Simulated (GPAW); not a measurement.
## Be4NiGe: what the settings do to the optical spectrum

Aim: to see which settings the spectrum of Be4NiGe depends on, and what each costs.

Calculated with GPAW 26.7.0; DFT, revPBE, plane-wave PAW (GPAW data sets), scalar-relativistic, RPA, optical limit.

Most raw output is cut from this account.

**1. Set-up**

The structure is cubic, space group F-43m (No. 216). Conventional cell: a = 6.132 Å, b = 6.132 Å, c = 6.132 Å, α = 90.00°, β = 90.00°, γ = 90.00°. Nearest to Ge lie 12 Be at 2.55 Å and 4 Ni at 2.66 Å. Ni has 12 Be at 2.54 Å and 4 Ge at 2.66 Å nearest. Nearest to Be lie 6 Be at 2.14 to 2.20 Å and 3 Ni at 2.54 Å and 3 Ge at 2.55 Å. Farther neighbours are not listed.

Coordinates:

```
Ge Ni Be
1.0
     0.00000    3.06591    3.06591
     3.06591    0.00000    3.06591
     3.06591    3.06591    0.00000
Ge Ni Be
1 1 4
Direct
  0.00000 0.00000 0.00000
  0.25000 0.25000 0.25000
  0.13021 0.62326 0.62326
  0.62326 0.62326 0.62326
  0.62326 0.62326 0.13021
  0.62326 0.13021 0.62326
```

**2. Ground state**

First the ground state: is it a metal or has it a gap?

This step: DFT, revPBE, plane-wave PAW (GPAW data sets), scalar-relativistic, ground state (GPAW 26.7.0).

gs.py reads:

```python
from ase import Atoms
from ase.dft.bandgap import bandgap
from gpaw import GPAW, PW, FermiDirac

atoms = Atoms(['Ge', 'Ni', 'Be', 'Be', 'Be', 'Be'],
              cell=[[0.000000000000, 3.065908000000, 3.065908000000],
                    [3.065908000000, 0.000000000000, 3.065908000000],
                    [3.065908000000, 3.065908000000, 0.000000000000]],
              scaled_positions=[[0.000000000000, 0.000000000000, 0.000000000000],
                                [0.250000000000, 0.250000000000, 0.250000000000],
                                [0.130208000000, 0.623264000000, 0.623264000000],
                                [0.623264000000, 0.623264000000, 0.623264000000],
                                [0.623264000000, 0.623264000000, 0.130208000000],
                                [0.623264000000, 0.130208000000, 0.623264000000]],
              pbc=[True, True, True])
atoms.set_initial_magnetic_moments([0.0, 1.0, 0.0, 0.0, 0.0, 0.0])
atoms.calc = GPAW(mode=PW(450), xc='revPBE', kpts={'size': (6, 6, 6), 'gamma': True},
                  occupations=FermiDirac(0.05), maxiter=150, txt='gs.txt')
print('energy (eV)', atoms.get_potential_energy())
print('Fermi level (eV)', atoms.calc.get_fermi_level())
print('valence electrons', atoms.calc.get_number_of_electrons())
print('gap (eV)', bandgap(atoms.calc, output=None)[0])
print('direct gap (eV)', bandgap(atoms.calc, direct=True, output=None)[0])
print('moments', atoms.get_magnetic_moments().round(3).tolist())
atoms.calc.write('gs.gpw')
```

Launch:

```bash
$ OMP_NUM_THREADS=1 python gs.py
```

The job ended after 25 s (1 thread of Arm Neoverse V2, shared host; peak memory 0.18 GiB).

This step gave:

- energy: -24.97 eV
- Fermi energy: 9.053 eV
- electrons: 28

There are states at the Fermi level within the smearing, so the occupations stay smeared and the carriers get a Drude term.

**3. Bands for the response**

At the fixed density, many empty bands are solved on the mesh of the response, since the spectrum sums over them.

This step: DFT, revPBE, plane-wave PAW (GPAW data sets), scalar-relativistic, bands at fixed density (GPAW 26.7.0).

nscf.py reads:

```python
from ase.dft.bandgap import bandgap
from gpaw import GPAW, FermiDirac

calc = GPAW('gs.gpw').fixed_density(kpts={'size': (10, 10, 10), 'gamma': True}, nbands=41, convergence={'bands': 35},
                                    occupations=FermiDirac(0.05), txt='nscf.txt')
print('gap (eV)', bandgap(calc, output=None)[0])
print('direct gap (eV)', bandgap(calc, direct=True, output=None)[0])
print('top band over the Fermi level (eV)', min(calc.get_eigenvalues(kpt=k)[34] for k in range(len(calc.get_ibz_k_points()))) - calc.get_fermi_level())
calc.write('full.gpw', mode='all')
```

Launch:

```bash
$ OMP_NUM_THREADS=1 python nscf.py
```

It took 2.5 min on 1 thread; peak memory 0.27 GiB.

**4. Dielectric function, RPA**

Local fields let the induced charge screen the field inside the cell, which as a rule lowers ε, most along directions where the density is uneven.

This step: DFT, revPBE, plane-wave PAW (GPAW data sets), scalar-relativistic, RPA, optical limit (GPAW 26.7.0).

df.py reads:

```python
from gpaw.response.df import DielectricFunction

df = DielectricFunction('full.gpw', frequencies={'type': 'nonlinear', 'domega0': 0.03, 'omega2': 8},
                        ecut=80,
                        eta=0.05,
                        nbands=35,
                        rate=0.2,
                        txt='df.txt')
for direction in ['x']:
    df.get_dielectric_function(xc='RPA', direction=direction, filename=f'df_{direction}.csv')
```

Launch:

```bash
$ OMP_NUM_THREADS=1 python df.py
```

Wall time 23 s (1 thread); peak memory 0.43 GiB.

The Im ε, E ∥ x has structure finer than the step of the table below, so its rows give means over 0.5 eV, whole bins alone (the curve runs from 0.619 to 18.0 eV). Peaks (eV: height): 0.65: 83.5, 0.98: 71.1, 1.35: 65.0, 3.26: 29.4.

Sum at mesh points, not converged in k. The Im ε, E ∥ x by photon energy; means over each step:

```tsv
photon energy (eV)	Im ε, E ∥ x
1.0	50.0
1.5	46.1
2.0	25.3
2.5	20.2
3.0	21.7
3.5	21.9
4.0	13.7
4.5	10.9
5.0	9.84
5.5	7.58
6.0	6.24
6.5	5.47
7.0	4.56
7.5	4.51
8.0	3.35
8.5	2.73
9.0	2.26
9.5	1.82
10.0	1.89
10.5	1.80
11.0	1.30
11.5	0.958
12.0	0.874
12.5	0.807
13.0	0.641
13.5	0.529
14.0	0.550
14.5	0.495
15.0	0.443
15.5	0.379
16.0	0.320
16.5	0.301
17.0	0.296
17.5	0.250
```

**5. One more variant**

In this try the input is made faulty on purpose, to show what that does.

df.py, as its differences from that of step 4:

```diff
@@ -4,3 +4,3 @@
                         ecut=80,
-                        eta=0.05,
+                        eta=2.0,
                         nbands=35,
```

Launch:

```bash
$ OMP_NUM_THREADS=1 python df.py
```

Elapsed: 24 s, on 1 thread; peak memory 0.43 GiB.

The run finished. A setting was moved off its sound value on purpose, so it serves as a test and not as the result.

The fault put into the input: a broadening of electronvolts.

The base run's input doesn't have this fault.

The Im ε has structure finer than the step of the table below, so its rows give means over 0.5 eV, whole bins alone (the curve runs from 0.619 to 18.0 eV). Peaks (eV: height): sound run 0.65: 83.5, 0.98: 71.1, 1.35: 65.0, 3.26: 29.4.

The runs together. The Im ε by photon energy; means over each step:

```tsv
photon energy (eV)	sound run	this run
1.0	50.0	16.0
1.5	46.1	12.9
2.0	25.3	12.6
2.5	20.2	12.3
3.0	21.7	11.7
3.5	21.9	11.0
4.0	13.7	10.0
4.5	10.9	9.04
5.0	9.84	8.07
5.5	7.58	7.16
6.0	6.24	6.34
6.5	5.47	5.61
7.0	4.56	4.95
7.5	4.51	4.38
8.0	3.35	3.86
8.5	2.73	3.41
9.0	2.26	3.01
9.5	1.82	2.66
10.0	1.89	2.36
10.5	1.80	2.09
11.0	1.30	1.85
11.5	0.958	1.64
12.0	0.874	1.46
12.5	0.807	1.30
13.0	0.641	1.16
13.5	0.529	1.04
14.0	0.550	0.934
14.5	0.495	0.844
15.0	0.443	0.765
15.5	0.379	0.695
16.0	0.320	0.633
16.5	0.301	0.579
17.0	0.296	0.531
17.5	0.250	0.489
```

**6. Fewer bands**

Transitions reach only as high as the empty bands summed, and the bands left out also lower the static response.

df.py, as its differences from that of step 5:

```diff
@@ -4,4 +4,4 @@
                         ecut=80,
-                        eta=2.0,
-                        nbands=35,
+                        eta=0.05,
+                        nbands=21,
                         rate=0.2,
```

Launch:

```bash
$ OMP_NUM_THREADS=1 python df.py
```

Elapsed: 14 s, on 1 thread; peak memory 0.44 GiB.

The runs together. Table of Im ε by photon energy; read off at these points:

```tsv
photon energy (eV)	base run	fewer bands
0.65	83.3	83.2
1.00	67.1	67.2
1.35	64.8	64.8
1.50	41.2	41.2
1.66	39.0	39.0
2.00	24.9	25.0
2.50	22.3	22.3
3.00	19.0	19.0
3.26	29.3	29.3
3.50	21.6	21.7
4.00	14.0	14.0
4.50	10.8	10.8
5.00	11.1	11.1
5.50	6.93	6.97
6.00	6.01	6.00
6.50	5.30	5.23
7.00	4.98	4.99
7.50	4.74	4.68
8.00	3.17	3.02
8.50	2.70	2.46
9.00	2.27	-
9.50	1.76	-
10.00	1.86	-
10.50	1.86	-
11.00	1.22	-
11.50	0.854	-
12.00	0.863	-
12.50	0.820	-
13.00	0.654	-
13.50	0.517	-
14.00	0.565	-
14.50	0.469	-
15.00	0.436	-
15.50	0.408	-
16.00	0.338	-
16.50	0.304	-
17.00	0.300	-
17.50	0.253	-
18.00	0.243	-
```

The most distinct maxima of the Im ε (base run) lie at 0.65, 0.98, 1.35 and 3.26 eV, the highest at 0.651 eV.

**7. Outcome**

What this shows: The carriers' damping of 0.2 eV is typed, not computed; it shapes the response at the lowest energies. The magnetic state comes from one start and need not be the lowest. The curves end at 18 eV, about where the summed bands run out. In this version of GPAW the matrix elements of the optical limit are incomplete, which can lower ε − 1 by up to a tenth where first-row anions or d states rule, and shift it by more in d metals. GPAW's carrier term has the form −ωp²/(ω + i·rate)², which damps like twice the rate and fails at low energy, so the curves leave the lowest energies out. In the base run the sum runs over mesh points 0.18 Å⁻¹ apart with no interpolation, so peaks are partly noise of the mesh, and the Drude plasma energy, a sum over the Fermi surface, isn't converged.

[Machine, clock and banner lines and Python warnings are left out of the logs.]

[Logs are printed without paths, hosts, clocks, repeated set-up lines and the standing remarks that a program may print on its own settings, such as how far it seeks lower states.]

[Hosts, paths, dates, database ids (printed as entryN), source tags and the programs' standing remarks are cut or masked in the printed files.]
